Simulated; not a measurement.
# Dielectric response of MgO (110) films, part 6 of 6

Wanted: ε of rocksalt MgO (110) by finite fields on slabs, and the band edges against the vacuum where run.

Plane-wave DFT, PBE, built-in PAW (the session's first sound run).

So far. Step 28 (The bulk with HSE06, k-mesh 8×8×8): The gap is 6.50 eV. Step 29 (Band edges against the vacuum, levels HSE06): The program warns that the averaged potential varies by 0.17 eV in the slab's middle, which these edges carry as an error.

### 30. The same run with other settings

This step: plane-wave DFT, PBE, built-in PAW.

System of this step: MgO (110), 5 units. The cell holds 10 atoms: 5 Mg and 5 O. Its edges and angles: a = 2.977 Å, b = 4.210 Å, c = 23.954 Å, α = 90.0°, β = 90.0°, γ = 90.0°. It derives from MgO (rocksalt MgO). Vacuum lies along c.

A run with a changed input: it repeats the earlier run at 0.05 V/Å, 5 units with efield.ramp_width from 0.06 to 0.04 and efield.dipole_correction from true to false.

The input, input.yaml:

```yaml
crystal:
  lattice:
    - [2.97691955, 0.0, 0.0]
    - [0.0, 4.21, 0.0]
    - [0.0, 0.0, 23.9538390976]
  atoms:
    - { symbol: Mg, position: [0.5, 0.5, 0.379123233] }
    - { symbol: O, position: [0.5, 0.0, 0.3756539323] }
    - { symbol: Mg, position: [0.0, 0.0, 0.4343001501] }
    - { symbol: O, position: [0.0, 0.5, 0.4362804128] }
    - { symbol: Mg, position: [0.5, 0.5, 0.5000000008] }
    - { symbol: O, position: [0.5, 0.0, 0.4999999998] }
    - { symbol: Mg, position: [0.0, 0.0, 0.5656998509] }
    - { symbol: O, position: [0.0, 0.5, 0.5637195849] }
    - { symbol: Mg, position: [0.5, 0.5, 0.6208767726] }
    - { symbol: O, position: [0.5, 0.0, 0.6243460629] }
kpoints:
  mp_grid: { grid: [10, 6, 1] }
hamiltonian:
  xc: pbe
scf:
  occupations: { method: fixed }
  convergence: { dr2_threshold: 1.0e-10 }
efield:
  axis: 3
  dipole_correction: false
  ramp_position: 0.97
  ramp_width: 0.04
  amplitude: 0.05
output:
  write_potential: true
  write_density: true
  volumetric_format: npy
```

Launch:

```bash
$ dft run input.yaml --threads 4 --pin off --max-ram 8192MiB --backend cpu --events-out ev --progress --plain --runs-dir out
```

Numbers of over 12 decimals in the logs are rounded to 6 here.

The log of the run:

```text
[...]
Crystal: 10 atoms, lattice volume = 300.209 Å³
Basis set: ecut = 420 eV, 5799 PW (Γ)
Bands: 50, of which v1, the nominal top of the filled ones, is band 40 counted from 1 (39 counted from 0)
Symmetry: 4 space group operations
k-points: 24 of 60
[...]
SCF iter   1: F=—  HF=-12467.263015 eV  |F-HF|=—  |Δ(HF+E_count)|=         —  Δρ=1.81e-3  dr2=1.55e-2  ethr=1.77e-3  p=0.000 e·Å  V_vac-E_F(+/−)=4.98/3.88 eV  ⟨swp⟩=5.9  Hψ=4318  notcnv=0  defer=187
[...]
SCF iter  11: F=-12467.263183 eV  HF=-12467.263183 eV  |F-HF|=1.27e-10  |Δ(HF+E_count)|=  1.02e-10  Δρ=1.26e-7  dr2=2.99e-11  ethr=1.00e-12  p=0.031 e·Å  V_vac-E_F(+/−)=5.02/3.96 eV  ⟨swp⟩=26.0  Hψ=7262  notcnv=0
SCF 1 converged in 11 iterations: F = -12467.263183 eV  dr2 = 2.99e-11
[...]
SCF converged after 11 iterations
Free energy (F): -12467.263183 eV
[...]
Internal energy: -12467.263183 eV  (E = F + TS)
E sigma→0 (E₀):  -12467.263183 eV
Fermi energy:    -0.232219 eV
Dipole field:    D = 0.018694 V/Å  (p = 0.031015 e·Å, saw-weighted)
Work function:   not extracted (applied field tilts the vacuum); planar V_es + V_field profile in the machine report
[...]
--- Band table (eV; the first three rows and the last of 24) ---
  k-point 0: bands = [... 36 lower, -1.3456, -1.2461, -0.3479, -0.2322, 1.5739, 2.0576, 3.9145, 4.5531, ... 6 higher]
  k-point 1: bands = [... 36 lower, -1.2846, -1.2394, -0.3705, -0.2544, 1.9813, 2.2842, 4.1710, 4.8026, ... 6 higher]
  k-point 2: bands = [... 36 lower, -1.3749, -1.1856, -0.4140, -0.2970, 2.5983, 2.8068, 4.8779, 5.4724, ... 6 higher]
  k-point 23: bands = [... 36 lower, -1.8197, -1.7159, -1.4545, -0.9164, 4.5709, 4.9326, 6.6971, 6.8956, ... 6 higher]
```

The job ended after 13 s (4 threads of Arm Neoverse V1, shared host; peak memory 0.78 GiB).

```
                     quantity  this run  earlier run  difference
dipole along the normal (e·Å)   0.03102      0.02258      0.0084
       gap on the k-mesh (eV)     1.806        1.829      -0.023
```

With the dipole correction off, the periodic images add a field of their own to the typed one.

What moves beyond 0.01 in its unit (for the dipole 0.5 % and 5e-5 e·Å): dipole along the normal (+0.00844 e·Å) and gap on the k-mesh (-0.0228 eV).

These numbers are not those of the isolated slab.

### 31. Varying the input: efield.ramp_width = 0.15

Another changed input: it repeats the earlier run at 0.05 V/Å, 5 units with efield.ramp_width from 0.06 to 0.15.

input.yaml, as its differences from that of step 30:

```diff
@@ -25,5 +25,5 @@
   axis: 3
-  dipole_correction: false
+  dipole_correction: true
   ramp_position: 0.97
-  ramp_width: 0.04
+  ramp_width: 0.15
   amplitude: 0.05
```

The log of the run:

```text
[...]
Crystal: 10 atoms, lattice volume = 300.209 Å³
Basis set: ecut = 420 eV, 5799 PW (Γ)
Bands: 50, of which v1, the nominal top of the filled ones, is band 40 counted from 1 (39 counted from 0)
Symmetry: 4 space group operations
k-points: 24 of 60
[...]
SCF iter   1: F=—  HF=-12478.039233 eV  |F-HF|=—  |Δ(HF+E_count)|=         —  Δρ=9.78e-2  dr2=3.48e1  ethr=3.10e-3  p=0.030 e·Å  D=1.78e-2 V/Å  ΔV_dip=-0.43 eV  dr2_dipole=2.40e-4  V_vac-E_F(+/−)=12.35/11.78 eV  ⟨swp⟩=6.0  Hψ=4517  notcnv=0  defer=178
[...]
SCF iter  14: F=-12467.262971 eV  HF=-12467.262971 eV  |F-HF|=7.46e-11  |Δ(HF+E_count)|=  8.91e-11  Δρ=1.28e-7  dr2=3.06e-11  ethr=1.00e-12  p=0.023 e·Å  D=1.36e-2 V/Å  ΔV_dip=-0.33 eV  dr2_dipole=2.94e-14  V_vac-E_F(+/−)=4.90/4.24 eV  ⟨swp⟩=23.5  Hψ=6517  notcnv=0
SCF 1 converged in 14 iterations: F = -12467.262971 eV  dr2 = 3.06e-11
[...]
SCF converged after 14 iterations
[...]
Free energy (F): -12467.262971 eV
[...]
Internal energy: -12467.262971 eV  (E = F + TS)
E sigma→0 (E₀):  -12467.262971 eV
Fermi energy:    -0.298965 eV
Dipole field:    D = 0.013603 V/Å  (p = 0.022569 e·Å, saw-weighted, corrected)
Work function:   not extracted (applied field tilts the vacuum); planar V_es + V_field profile in the machine report
[...]
--- Band table (eV; the first three rows and the last of 24) ---
  k-point 0: bands = [... 36 lower, -1.3985, -1.2971, -0.3832, -0.2990, 1.5300, 2.0004, 3.9990, 4.4573, ... 6 higher]
  k-point 1: bands = [... 36 lower, -1.3356, -1.2923, -0.4058, -0.3212, 1.9434, 2.2209, 4.2649, 4.7062, ... 6 higher]
  k-point 2: bands = [... 36 lower, -1.4259, -1.2403, -0.4491, -0.3639, 2.5707, 2.7329, 4.9794, 5.3832, ... 6 higher]
  k-point 23: bands = [... 36 lower, -1.8753, -1.7720, -1.5031, -0.9700, 4.5262, 4.8754, 6.6731, 6.8177, ... 6 higher]
```

The job ended after 15 s (4 threads; peak memory 0.77 GiB).

Numbers from this step:

| Property | Result |
| --- | --- |
| gap on the k-mesh | 1.829 eV |
| dipole along the normal | 0.02257 e·Å |

```
                     quantity  this run  earlier run  difference
dipole along the normal (e·Å)   0.02257      0.02258     -9.2e-6
       gap on the k-mesh (eV)     1.829        1.829      2.1e-5
```

Nothing in the table moves by 0.01 in its unit (for the dipole 0.5 % and 5e-5 e·Å).

### 32. Outcome

```json
{
 "electronic ε from the thickness series": "3.22",
 "static ε from the thickness series": "10.3",
 "local electronic ε, middle of 12 units": "3.24",
 "ionisation energy, levels by PBE": "5.38 eV",
 "electron affinity, levels by PBE": "0.626 eV",
 "ionisation energy, levels by HSE06": "6.64 eV",
 "electron affinity, levels by HSE06": "0.139 eV"
}
```

What this shows: The films give an electronic ε of 3.22 and a static ε of 10.3. The slope of the series and the field inside the thickest film give 3.22 and 3.24, in agreement. Ions raise ε from 3.22 to 10.3. The static value rests on two thicknesses alone. HSE06 levels deepen the valence edge by 1.25 eV on the same PBE surface dipole. The alignment warns that the averaged potential still varies by 0.17 eV in the slab's middle, which the band edges carry as an error. The in-plane lattice constants are held at typed bulk values. Semilocal functionals tend to overestimate the electronic ε a little.

Comparison with the measured values:

```
                               quantity  measured              PBE  PBE, slope of the films
              band gap (least gap) (eV)      7.83  4.76 (-3.07 eV)                        -
ε∞ (high-frequency dielectric constant)      2.95                -            3.22 (+9.1 %)
```

Measured values from arxiv:0908.1581 (2009) and arxiv:0704.2267 (2007).

How well it matches: The band gap is off by -3.07 eV: a clear miss. Local and semilocal functionals usually give gaps below the measured ones. Zero-point and thermal motion shift the measured gap. The ε∞ is off by +9.1 %: fair agreement. The grades are ours: good and fair within 7 and 18 % for the ε∞.

[Logs are printed without paths, hosts, clocks, repeated set-up lines and the standing remarks that a program may print on its own settings, such as how far it seeks lower states.]

[Hosts, paths, dates, database ids (printed as entryN), source tags and the programs' standing remarks are cut or masked in the printed files.]

[Maps of the electrostatic potential energy from the program leave out the sawtooth potential of an applied field or a dipole correction, so their vacuum need not be flat; planar profiles and work functions include it.]
